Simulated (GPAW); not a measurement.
# The (100) face of bcc K (6-atom slab): surface electronic structure

Wanted: the bands by layer, the work function or ionisation potential, and valence spectra of the (100) face of bcc K (6-atom slab).

Main program and level: GPAW 26.7.0; DFT, PBEsol, PAW datasets of GPAW, plane waves, scalar-relativistic.

The database entry behind the starting cell lists a temperature near 5 K, so it need not match the best structure at ambient conditions.

### 1. Set-up

The structure is cubic, space group Im-3m (No. 229). The conventional cell has a = 5.225 Å, b = 5.225 Å, c = 5.225 Å, α = 90.00°, β = 90.00°, γ = 90.00°. Nearest to K lie 8 K at 4.52 Å.

Structure file:

```cif
data_structure
_symmetry_space_group_name_H-M 'P 1'
_symmetry_Int_Tables_number 1
_cell_length_a 4.5250
_cell_length_b 4.5250
_cell_length_c 4.5250
_cell_angle_alpha 109.471
_cell_angle_beta 109.471
_cell_angle_gamma 109.471
_cell_volume 71.32
loop_
_atom_site_label
_atom_site_type_symbol
_atom_site_fract_x
_atom_site_fract_y
_atom_site_fract_z
_atom_site_occupancy
K1 K 0.00000 0.00000 0.00000 1
```

### 2. The crystal that the slab is cut from

The crystal itself, as given and without relaxation, is the reference for what the surface changes.

run.py

```python
import json
import numpy as np
from ase import Atoms
from ase.parallel import paropen
from gpaw import GPAW, PW, FermiDirac, Mixer, MixerDif, setup_paths

setup_paths.insert(0, '.')
atoms = Atoms(['K'],
              cell=[[-2.6125, 2.6125, 2.6125], [2.6125, -2.6125, 2.6125], [2.6125, 2.6125, -2.6125]],
              scaled_positions=[[0.0, 0.0, 0.0]],
              pbc=(True, True, True))
params = dict(mode=PW(420),
              xc='PBEsol',
              kpts={'size': (6, 6, 6), 'gamma': True},
              occupations=FermiDirac(0.05),
              nbands=-4,
              maxiter=200,
              txt='gs.txt')
atoms.calc = calc = GPAW(**params)
atoms.get_potential_energy()
ef = calc.get_fermi_level()
nk, ns = len(calc.get_ibz_k_points()), calc.get_number_of_spins()
out = dict(free=atoms.get_potential_energy(force_consistent=True), ef=ef, nel=calc.get_number_of_electrons(), cell=atoms.cell[:], frac=atoms.get_scaled_positions(wrap=False),
           eig=[[calc.get_eigenvalues(k, s) for k in range(nk)] for s in range(ns)], forces=atoms.get_forces(apply_constraint=False))
with paropen('out.json', 'w') as f:
    json.dump(out, f, default=lambda a: a.tolist())
```

The run is started by

```sh
$ gpaw-setup -f PBEsol K > setup.log
$ OMP_NUM_THREADS=1 mpirun -n 4 gpaw python run.py > run.log
```

Numbers of over 12 decimals in the logs are rounded to 6 here.

The log of the run:

```text
__  _  _
 | _ |_)|_||  |
 |__||  | ||/\| - 26.7.0

units:  Angstrom and eV
cores:  4
OpenMP: True

Versions:

Paths:

Git-hashes:

OMP_NUM_THREADS: 1

Environment variables:
  GPAW_CPUPY:          False
  GPAW_DEBUG:          False
  GPAW_MPI_BACKEND:    cgpaw
  GPAW_MPI_OPTIONS:    None
  GPAW_NO_C_EXTENSION: False
  GPAW_NO_GPU_MPI:     False
  GPAW_TRACE:          False
  GPAW_USE_GPUS:       False

Input parameters:
  mode=PW(ecut=420.0),
  kpts=MonkhorstPack(size=(6, 6, 6), gamma=True),
  maxiter=200,
  nbands=-4,
  occupations=Occupations(name='fermi-dirac', width=0.05, fixmagmom=False),
  xc=XC(name='PBEsol')

Diagonalizing LCAO Hamiltonian
Converting LCAO to pw mode

       K

Atoms  # Å, Bohr magnetons
|   | symbol |        x |        y |        z |    initial magnetic moments |
|---|--------|----------|----------|----------|-----------------------------|
| 0 |      K | 0.000000 | 0.000000 | 0.000000 | ( 0.0000,  0.0000,  0.0000) |

Unit cell  # Å
| periodic |         x |         y |         z |  lengths |     angles |
|----------|-----------|-----------|-----------|----------|------------|
|      yes | -2.612500 |  2.612500 |  2.612500 | 4.524983 | 109.471221 |
|      yes |  2.612500 | -2.612500 |  2.612500 | 4.524983 | 109.471221 |
|      yes |  2.612500 |  2.612500 | -2.612500 | 4.524983 | 109.471221 |

Number of symmetries: 48
Symmetry operations  # r_c * U_cc + t_c -> r_c
|    | kind |            matrix            |
|----|------|------------------------------|
|  0 |  σ   |  1, 1, 1,  0, 0,-1,  0,-1, 0 |
|  1 |  C4  |  1, 1, 1,  0, 0,-1, -1, 0, 0 |
|  2 |  C2  |  1, 1, 1,  0,-1, 0,  0, 0,-1 |
|  3 |  S6  |  1, 1, 1,  0,-1, 0, -1, 0, 0 |
|  4 |  S6  |  1, 1, 1, -1, 0, 0,  0, 0,-1 |
|  5 |  C4  |  1, 1, 1, -1, 0, 0,  0,-1, 0 |
|  6 |  E   |  1, 0, 0,  0, 1, 0,  0, 0, 1 |
|  7 |  σ   |  1, 0, 0,  0, 1, 0, -1,-1,-1 |
|  8 |  σ   |  1, 0, 0,  0, 0, 1,  0, 1, 0 |
|  9 |  C3  |  1, 0, 0,  0, 0, 1, -1,-1,-1 |
| 10 |  C3  |  1, 0, 0, -1,-1,-1,  0, 1, 0 |
| 11 |  σ   |  1, 0, 0, -1,-1,-1,  0, 0, 1 |
| 12 |  σ   |  0, 1, 0,  1, 0, 0,  0, 0, 1 |
| 13 |  C2  |  0, 1, 0,  1, 0, 0, -1,-1,-1 |
| 14 |  C3  |  0, 1, 0,  0, 0, 1,  1, 0, 0 |
| 15 |  S4  |  0, 1, 0,  0, 0, 1, -1,-1,-1 |
| 16 |  S4  |  0, 1, 0, -1,-1,-1,  1, 0, 0 |
| 17 |  C3  |  0, 1, 0, -1,-1,-1,  0, 0, 1 |
| 18 |  C3  |  0, 0, 1,  1, 0, 0,  0, 1, 0 |
| 19 |  S4  |  0, 0, 1,  1, 0, 0, -1,-1,-1 |
| 20 |  σ   |  0, 0, 1,  0, 1, 0,  1, 0, 0 |
| 21 |  C3  |  0, 0, 1,  0, 1, 0, -1,-1,-1 |
| 22 |  C2  |  0, 0, 1, -1,-1,-1,  1, 0, 0 |
| 23 |  S4  |  0, 0, 1, -1,-1,-1,  0, 1, 0 |
| 24 |  C4  |  0, 0,-1,  1, 1, 1,  0,-1, 0 |
| 25 |  σ   |  0, 0,-1,  1, 1, 1, -1, 0, 0 |
| 26 |  S6  |  0, 0,-1,  0,-1, 0,  1, 1, 1 |
| 27 |  C2  |  0, 0,-1,  0,-1, 0, -1, 0, 0 |
| 28 |  C4  |  0, 0,-1, -1, 0, 0,  1, 1, 1 |
| 29 |  S6  |  0, 0,-1, -1, 0, 0,  0,-1, 0 |
| 30 |  S6  |  0,-1, 0,  1, 1, 1,  0, 0,-1 |
| 31 |  C4  |  0,-1, 0,  1, 1, 1, -1, 0, 0 |
| 32 |  C4  |  0,-1, 0,  0, 0,-1,  1, 1, 1 |
| 33 |  S6  |  0,-1, 0,  0, 0,-1, -1, 0, 0 |
| 34 |  σ   |  0,-1, 0, -1, 0, 0,  1, 1, 1 |
| 35 |  C2  |  0,-1, 0, -1, 0, 0,  0, 0,-1 |
| 36 |  C2  | -1, 0, 0,  1, 1, 1,  0, 0,-1 |
| 37 |  S6  | -1, 0, 0,  1, 1, 1,  0,-1, 0 |
| 38 |  S6  | -1, 0, 0,  0, 0,-1,  1, 1, 1 |
| 39 |  C2  | -1, 0, 0,  0, 0,-1,  0,-1, 0 |
| 40 |  C2  | -1, 0, 0,  0,-1, 0,  1, 1, 1 |
| 41 |  i   | -1, 0, 0,  0,-1, 0,  0, 0,-1 |
| 42 |  S4  | -1,-1,-1,  1, 0, 0,  0, 1, 0 |
| 43 |  C3  | -1,-1,-1,  1, 0, 0,  0, 0, 1 |
| 44 |  C3  | -1,-1,-1,  0, 1, 0,  1, 0, 0 |
| 45 |  σ   | -1,-1,-1,  0, 1, 0,  0, 0, 1 |
| 46 |  S4  | -1,-1,-1,  0, 0, 1,  1, 0, 0 |
| 47 |  C2  | -1,-1,-1,  0, 0, 1,  0, 1, 0 |

BZ-sampling:
  Number of BZ points: 216
  Number of IBZ points: 16

  Monkhorst-Pack size: [6, 6, 6]
  Monkhorst-Pack shift: [0.083333, 0.083333, 0.083333]

K-points  # in reciprocal-cell coordinates
|     |                                coordinates |     weight |
|-----|--------------------------------------------|------------|
|   0 | (  0.00000000,   0.00000000,   0.00000000) | 0.00462963 |
|   1 | (  0.16666667,   0.00000000,   0.00000000) | 0.05555556 |
|   2 | (  0.16666667,   0.16666667,  -0.16666667) | 0.02777778 |
|   3 | (  0.33333333,   0.00000000,  -0.16666667) | 0.11111111 |
|   4 | (  0.33333333,   0.00000000,   0.00000000) | 0.05555556 |
|   5 | (  0.33333333,   0.16666667,  -0.16666667) | 0.11111111 |
|   6 | (  0.33333333,   0.33333333,  -0.33333333) | 0.02777778 |
|   7 | (  0.33333333,   0.33333333,   0.16666667) | 0.05555556 |
|   8 | (  0.33333333,   0.33333333,   0.33333333) | 0.03703704 |
|   9 | (  0.50000000,   0.16666667,   0.16666667) | 0.03703704 |
| ... |                                            |            |
|  15 | (  0.50000000,   0.50000000,   0.50000000) | 0.00462963 |

Plane wave coefficients: 1433
Cutoff: 420.0 eV

Spin-components: 1 (collinear spins)
Bands:           8
Projectors:      5
Spin-degeneracy: 2
Datatype:        complex128

  Storage: CPU
  Wave functions: 2_934_784 bytes (733_696 per core)
  Projectors: 5_502_720 bytes (1_375_680 per core)

Parallelization:
  kpt:    4
  domain: 1
  band:   1

Density:
  Valence electrons: 9.0
  Components: 1
  Grid points: [24 24 24]
  Charge: 0.0  # |e|

Potential:
  Grid points: [24 24 24]

species:
  K:
    name:    Potassium
    Z:       19.0
    valence: 9
    core:    10
    charge:  0.0  # [|e|]
    compensation charges:
      type: gauss
      rc: 0.35  # [Å]
      lmax: 2
    cutoffs:
      filter: 1.91  # [Å]
      core: 1.27  # [Å]
    projectors
    | kind |    occ | energy [eV] | rcut [Å] |
    |------|--------|-------------|----------|
    |   3s |  2.000 |     -35.262 |    1.122 |
    |   4s |  1.000 |      -2.301 |    1.122 |
    |   3p |  6.000 |     -18.797 |    1.106 |
    |    p |        |       8.414 |    1.106 |
    |    d |        |       0.000 |    0.937 |

    Using partial waves for K as LCAO basis

Reference energy: -16360.425559  # eV

eigensolver:
  PPCG
  Converge bands: occupied
  niter=2

density mixing:
  MSR1-Mixer
  Pratt-step length: 0.05
  Maximum mixing coefficient: 0.75
  Old densities: 10
  SVD Regularization: 0.005
  Good broyden scale: 1.0
  Trust region scale: 1.0
  Backstep threshold: 4.0
  History deletion threshold: 6.0
  Fourier metric: weight=20.0, sigma=0.015

occupation numbers:
  Fermi-Dirac:
    width: 0.0500  # eV

poisson solver:
  ecut: 3360.0  # eV

xc functional:
  name: PBEsol with 2 nearest neighbor stencil

Initialization done in: 0.978 s

convergence criteria:
- Maximum [total energy] change in last 3 cyles: 0.0005 eV / valence electron
- Maximum integral of absolute [dens]ity change: 0.0001 electrons / valence electron
- Maximum integral of absolute [eigenst]ate change: 4e-08 eV^2 / valence electron
maximum number of iterations: 200

SCF iterations
|iter     |     time |      energy | eigst |  dens |
|---------|----------|-------------|-------|-------|
|iter:   1|       0s |   -1.487553 | -0.16 |       |
|iter:   2|       0s |   -1.454375 | -2.06 | -1.25 |
|iter:   3|       0s |   -1.263510 | -1.31 | -1.29 |
|iter:   4|       1s |   -1.259001 | -2.35 | -1.79 |
|iter:   5|       1s |   -1.259574 | -4.32 | -2.09 |
|iter:   6|       1s |   -1.259573c| -5.93 | -3.52 |
|iter:   7|       1s |   -1.259574c| -7.38 | -3.88 |
|iter:   8|       1s |   -1.259574c| -7.79c| -5.05c|

Converged in 8 steps
SCF loop duration: 1.240 s (0.155 s/step)
Energy contributions relative to reference atoms: (reference = -16360.425559)

Energy contributions:
  Kinetic:          -3.187326
  Coulomb:           3.804391
  Zero:             -0.650625
  External:          0.000000
  Xc:               -1.218301
  Entropy:          -0.015424
  Spinorbit:         0.000000
  ----------------------------
  Free energy:      -1.267286
  Extrapolated:     -1.259574

dipole moment: (-9.528554, -9.528554, -9.528554)  # |e|*Ang

Fermi level: 1.084
Eigenvalues  # (at kpt = [0.000, 0.000, 0.000])
| band index |      eig [eV] | occ [0-2] |
|------------|---------------|-----------|
|          0 |       -30.897 |     2.000 |
|          1 |       -14.433 |     2.000 |
|          2 |       -14.433 |     2.000 |
|          3 |       -14.433 |     2.000 |
|          4 |        -1.134 |     2.000 |
|          5 |         5.364 |     0.000 |
|          6 |         5.375 |     0.000 |
|          7 |         5.437 |     0.000 |

No gap
No difference between direct/indirect transitions

Forces  # eV/Ang
|       x |       y |       z |
|---------|---------|---------|
| 0.00000 | 0.00000 | 0.00000 |  # K    0

Force computation time: 0.008  # s
```

Wall time 4 s (4 MPI ranks of Arm Neoverse V1, shared host).

Numbers from this step:

```yaml
free_energy: -1.267 eV
fermi_energy: 1.084 eV
```

### 3. Relaxation

System of this step: K. The cell holds 6 atoms: 6 K. Its edges and angles: a = 5.225 Å, b = 5.225 Å, c = 26.062 Å, α = 90.0°, β = 90.0°, γ = 90.0°. It derives from K. How the cell was made: stoichiometric; both faces alike. Regions: L1, 1 atom (1 K); L2, 1 atom (1 K); L3, 1 atom (1 K); rest, 3 atoms (3 K). Vacuum lies along c.

Levels and vacuum steps follow bond lengths, so the atoms are relaxed first. 2 atoms are held to stand for the bulk.

run.py

```python
import json
import numpy as np
from ase import Atoms
from ase.parallel import paropen
from gpaw import GPAW, PW, FermiDirac, Mixer, MixerDif, setup_paths
from ase.constraints import FixAtoms
from ase.optimize import BFGS

setup_paths.insert(0, '.')
atoms = Atoms(['K', 'K', 'K', 'K', 'K', 'K'],
              cell=[[5.225, 0.0, 0.0], [0.0, 5.225, 0.0], [0.0, 0.0, 26.0625]],
              scaled_positions=[[1.0, 1.0, 0.7506], [0.5, 0.5, 0.65036], [1.0, 1.0, 0.55012], [0.5, 0.5, 0.44988], [1.0, 1.0, 0.34964], [0.5, 0.5, 0.2494]],
              pbc=(True, True, True))
params = dict(mode=PW(420),
              xc='PBEsol',
              kpts={'size': (6, 6, 1), 'gamma': True},
              occupations=FermiDirac(0.05),
              nbands=-8,
              maxiter=200,
              txt='gs.txt',
              mixer=Mixer(0.05, 8, 80))
atoms.set_constraint(FixAtoms([2, 3]))
atoms.calc = calc = GPAW(**params)
opt = BFGS(atoms, trajectory='relax.traj', logfile='relax.log')
done = opt.run(fmax=0.03, steps=45)
atoms.get_potential_energy()
ef = calc.get_fermi_level()
nk, ns = len(calc.get_ibz_k_points()), calc.get_number_of_spins()
out = dict(free=atoms.get_potential_energy(force_consistent=True), ef=ef, nel=calc.get_number_of_electrons(), cell=atoms.cell[:], frac=atoms.get_scaled_positions(wrap=False),
           eig=[[calc.get_eigenvalues(k, s) for k in range(nk)] for s in range(ns)], forces=atoms.get_forces(apply_constraint=False), done=bool(done))
out['v'] = calc.get_electrostatic_potential().mean(axis=(0, 1))
with paropen('out.json', 'w') as f:
    json.dump(out, f, default=lambda a: a.tolist())
```

The log of the run:

```text
__  _  _
 | _ |_)|_||  |
 |__||  | ||/\| - 26.7.0

units:  Angstrom and eV
cores:  4
OpenMP: True

Versions:

Paths:

Git-hashes:

OMP_NUM_THREADS: 1

Environment variables:
  GPAW_CPUPY:          False
  GPAW_DEBUG:          False
  GPAW_MPI_BACKEND:    cgpaw
  GPAW_MPI_OPTIONS:    None
  GPAW_NO_C_EXTENSION: False
  GPAW_NO_GPU_MPI:     False
  GPAW_TRACE:          False
  GPAW_USE_GPUS:       False

Input parameters:
  mode=PW(ecut=420.0),
  kpts=MonkhorstPack(size=(6, 6, 1), gamma=True),
  maxiter=200,
  mixer=Pulay(name='pulay', nmaxold=8, beta=0.05, weight=80, sigma=0.015, g_ss=None),
  nbands=-8,
  occupations=Occupations(name='fermi-dirac', width=0.05, fixmagmom=False),
  xc=XC(name='PBEsol')

Diagonalizing LCAO Hamiltonian
Converting LCAO to pw mode
    .------------.
   /|            |
  / |            |
 *  |            |
 |  |            |
 |  |            |
 |  |            |
 |  |            |
 |  |            |
 |  |            |
 |  |            |
 K  |            |
 |  |            |
 |  |    K       |
 |  |            |
 |  |            |
 |  |            |
 K  |            |
 |  |            |
 |  |    K       |
 |  |            |
 |  |            |
 |  |            |
 |  |            |
 K  |            |
 |  |            |
 |  |    K       |
 |  |            |
 |  |            |
 |  |            |
 |  |            |
 |  |            |
 |  .------------.
 | /            /
 |/            /
 *------------*

Atoms  # Å, Bohr magnetons
|   | symbol |        x |        y |         z |    initial magnetic moments |
|---|--------|----------|----------|-----------|-----------------------------|
| 0 |      K | 5.225000 | 5.225000 | 19.562513 | ( 0.0000,  0.0000,  0.0000) |
| 1 |      K | 2.612500 | 2.612500 | 16.950008 | ( 0.0000,  0.0000,  0.0000) |
| 2 |      K | 5.225000 | 5.225000 | 14.337503 | ( 0.0000,  0.0000,  0.0000) |
| 3 |      K | 2.612500 | 2.612500 | 11.724998 | ( 0.0000,  0.0000,  0.0000) |
| 4 |      K | 5.225000 | 5.225000 |  9.112493 | ( 0.0000,  0.0000,  0.0000) |
| 5 |      K | 2.612500 | 2.612500 |  6.499988 | ( 0.0000,  0.0000,  0.0000) |

Unit cell  # Å
| periodic |        x |        y |         z |   lengths |    angles |
|----------|----------|----------|-----------|-----------|-----------|
|      yes | 5.225000 | 0.000000 |  0.000000 |  5.225000 | 90.000000 |
|      yes | 0.000000 | 5.225000 |  0.000000 |  5.225000 | 90.000000 |
|      yes | 0.000000 | 0.000000 | 26.062500 | 26.062500 | 90.000000 |

Number of symmetries: 8
Symmetry operations  # r_c * U_cc + t_c -> r_c
|   | kind |            matrix            |
|---|------|------------------------------|
| 0 |  E   |  1, 0, 0,  0, 1, 0,  0, 0, 1 |
| 1 |  σ   |  1, 0, 0,  0,-1, 0,  0, 0, 1 |
| 2 |  σ   |  0, 1, 0,  1, 0, 0,  0, 0, 1 |
| 3 |  C4  |  0, 1, 0, -1, 0, 0,  0, 0, 1 |
| 4 |  C4  |  0,-1, 0,  1, 0, 0,  0, 0, 1 |
| 5 |  σ   |  0,-1, 0, -1, 0, 0,  0, 0, 1 |
| 6 |  σ   | -1, 0, 0,  0, 1, 0,  0, 0, 1 |
| 7 |  C2  | -1, 0, 0,  0,-1, 0,  0, 0, 1 |

BZ-sampling:
  Number of BZ points: 36
  Number of IBZ points: 10

  Monkhorst-Pack size: [6, 6, 1]
  Monkhorst-Pack shift: [0.083333, 0.083333, 0.0]

K-points  # in reciprocal-cell coordinates
|   |                                coordinates |     weight |
|---|--------------------------------------------|------------|
| 0 | (  0.00000000,   0.00000000,   0.00000000) | 0.02777778 |
| 1 | (  0.16666667,   0.00000000,   0.00000000) | 0.11111111 |
| 2 | (  0.16666667,   0.16666667,   0.00000000) | 0.11111111 |
| 3 | (  0.33333333,   0.00000000,   0.00000000) | 0.11111111 |
| 4 | (  0.33333333,   0.16666667,   0.00000000) | 0.22222222 |
| 5 | (  0.33333333,   0.33333333,   0.00000000) | 0.11111111 |
| 6 | (  0.50000000,   0.00000000,   0.00000000) | 0.05555556 |
| 7 | (  0.50000000,   0.16666667,   0.00000000) | 0.11111111 |
| 8 | (  0.50000000,   0.33333333,   0.00000000) | 0.11111111 |
| 9 | (  0.50000000,   0.50000000,   0.00000000) | 0.02777778 |

Plane wave coefficients: 13983
Cutoff: 420.0 eV

Spin-components: 1 (collinear spins)
Bands:           35
Projectors:      30
Spin-degeneracy: 2
Datatype:        complex128

  Storage: CPU
  Wave functions: 78_304_800 bytes (19_576_200 per core)
  Projectors: 44_745_600 bytes (11_186_400 per core)

Parallelization:
  kpt:    2
  domain: 2
  band:   1

Density:
  Valence electrons: 54.0
  Components: 1
  Grid points: [ 25  25 125]
  Charge: 0.0  # |e|

Potential:
  Grid points: [ 25  25 125]

species:
  K:
    name:    Potassium
    Z:       19.0
    valence: 9
    core:    10
    charge:  0.0  # [|e|]
    compensation charges:
      type: gauss
      rc: 0.35  # [Å]
      lmax: 2
    cutoffs:
      filter: 1.91  # [Å]
      core: 1.27  # [Å]
    projectors
    | kind |    occ | energy [eV] | rcut [Å] |
    |------|--------|-------------|----------|
    |   3s |  2.000 |     -35.262 |    1.122 |
    |   4s |  1.000 |      -2.301 |    1.122 |
    |   3p |  6.000 |     -18.797 |    1.106 |
    |    p |        |       8.414 |    1.106 |
    |    d |        |       0.000 |    0.937 |

    Using partial waves for K as LCAO basis

Reference energy: -98162.553353  # eV

eigensolver:
  PPCG
  Converge bands: occupied
  niter=2

density mixing:
  Pulay-Mixer
  Linear mixing parameters: 0.05
  Old densities: 8
  Fourier metric: weight=80, sigma=0.015

occupation numbers:
  Fermi-Dirac:
    width: 0.0500  # eV

poisson solver:
  ecut: 3360.0  # eV

xc functional:
  name: PBEsol with 2 nearest neighbor stencil

Initialization done in: 1.243 s

convergence criteria:
- Maximum [total energy] change in last 3 cyles: 0.0005 eV / valence electron
- Maximum integral of absolute [dens]ity change: 0.0001 electrons / valence electron
- Maximum integral of absolute [eigenst]ate change: 4e-08 eV^2 / valence electron
maximum number of iterations: 200

SCF iterations
|iter     |     time |      energy | eigst |  dens |
|---------|----------|-------------|-------|-------|
|iter:   1|       0s |   -8.569430 | +0.06 |       |
|iter:   2|       2s |   -8.438849 | -1.80 | -1.23 |
|iter:   3|       4s |   -7.524758 | -1.51 | -1.27 |
|iter:   4|       6s |   -7.254061 | -1.86 | -1.51 |
|iter:   5|       9s |   -7.239600 | -2.92 | -1.69 |
|iter:   6|      11s |   -7.242756c| -4.44 | -1.70 |
|iter:   7|      13s |   -7.268567 | -2.71 | -1.73 |
|iter:   8|      15s |   -7.261921c| -4.60 | -2.13 |
|iter:   9|      17s |   -7.257288c| -3.71 | -2.26 |
|iter:  10|      19s |   -7.257131c| -5.04 | -2.88 |
|iter:  11|      21s |   -7.257130c| -6.12 | -3.18 |
|iter:  12|      23s |   -7.257229c| -5.56 | -3.25 |
|iter:  13|      26s |   -7.257230c| -7.41c| -3.81 |
|iter:  14|      28s |   -7.257235c| -7.13 | -3.88 |
|iter:  15|      30s |   -7.257237c| -7.94c| -4.10c|

Converged in 15 steps
SCF loop duration: 31.704 s (2.114 s/step)
Energy contributions relative to reference atoms: (reference = -98162.553353)

Energy contributions:
  Kinetic:         -20.564229
  Coulomb:          23.705629
  Zero:             -3.908633
  External:          0.000000
  Xc:               -6.473383
  Entropy:          -0.033242
  Spinorbit:         0.000000
  ----------------------------
  Free energy:      -7.273859
  Extrapolated:     -7.257237

dipole moment: (57.173447, 57.173447, -0.000048)  # |e|*Ang

Fermi level: -0.197
Eigenvalues  # (at kpt = [0.000, 0.000, 0.000])
| band index |      eig [eV] | occ [0-2] |
|------------|---------------|-----------|
|          0 |       -32.518 |     2.000 |
|        ... |               |           |
|         20 |       -15.685 |     2.000 |
|         21 |       -15.685 |     2.000 |
|         22 |       -15.683 |     2.000 |
|         23 |       -15.683 |     2.000 |
|         24 |        -2.270 |     2.000 |
|         25 |        -1.906 |     2.000 |
|         26 |        -1.346 |     2.000 |
|         27 |        -0.630 |     2.000 |
|         28 |         0.089 |     0.007 |
|         29 |         0.803 |     0.000 |
|         30 |         1.315 |     0.000 |
|         31 |         1.562 |     0.000 |
|         32 |         1.694 |     0.000 |
|         33 |         1.847 |     0.000 |
|         34 |         2.317 |     0.000 |

No gap
No difference between direct/indirect transitions

Forces  # eV/Ang
|       x |       y |        z |
|---------|---------|----------|
| 0.00000 | 0.00000 | -0.01161 |  # K    0
| 0.00000 | 0.00000 | -0.01613 |  # K    1
| 0.00000 | 0.00000 |  0.02269 |  # K    2
| 0.00000 | 0.00000 | -0.02387 |  # K    3
| 0.00000 | 0.00000 |  0.01723 |  # K    4
| 0.00000 | 0.00000 |  0.01194 |  # K    5

Force computation time: 0.265  # s
```

Elapsed: 35 s, on 4 MPI ranks.

Hardly anything moved in the relaxation; the energy changed by under 0.2 meV an atom.

Numbers from this step:

- free energy: -7.274 eV
- Fermi energy: -0.1973 eV
- work function, upper face: 2.238 eV
- work function, lower face: 2.238 eV

(Continued in part 2 of 3.)

[Logs are printed without paths, hosts, clocks, repeated set-up lines and the standing remarks that a program may print on its own settings, such as how far it seeks lower states.]

[Hosts, paths, dates, database ids (printed as entryN), source tags and the programs' standing remarks are cut or masked in the printed files.]

[Maps of the electrostatic potential energy from the unnamed code leave out the sawtooth potential of an applied field or a dipole correction, so their vacuum need not be flat; work functions include it.]
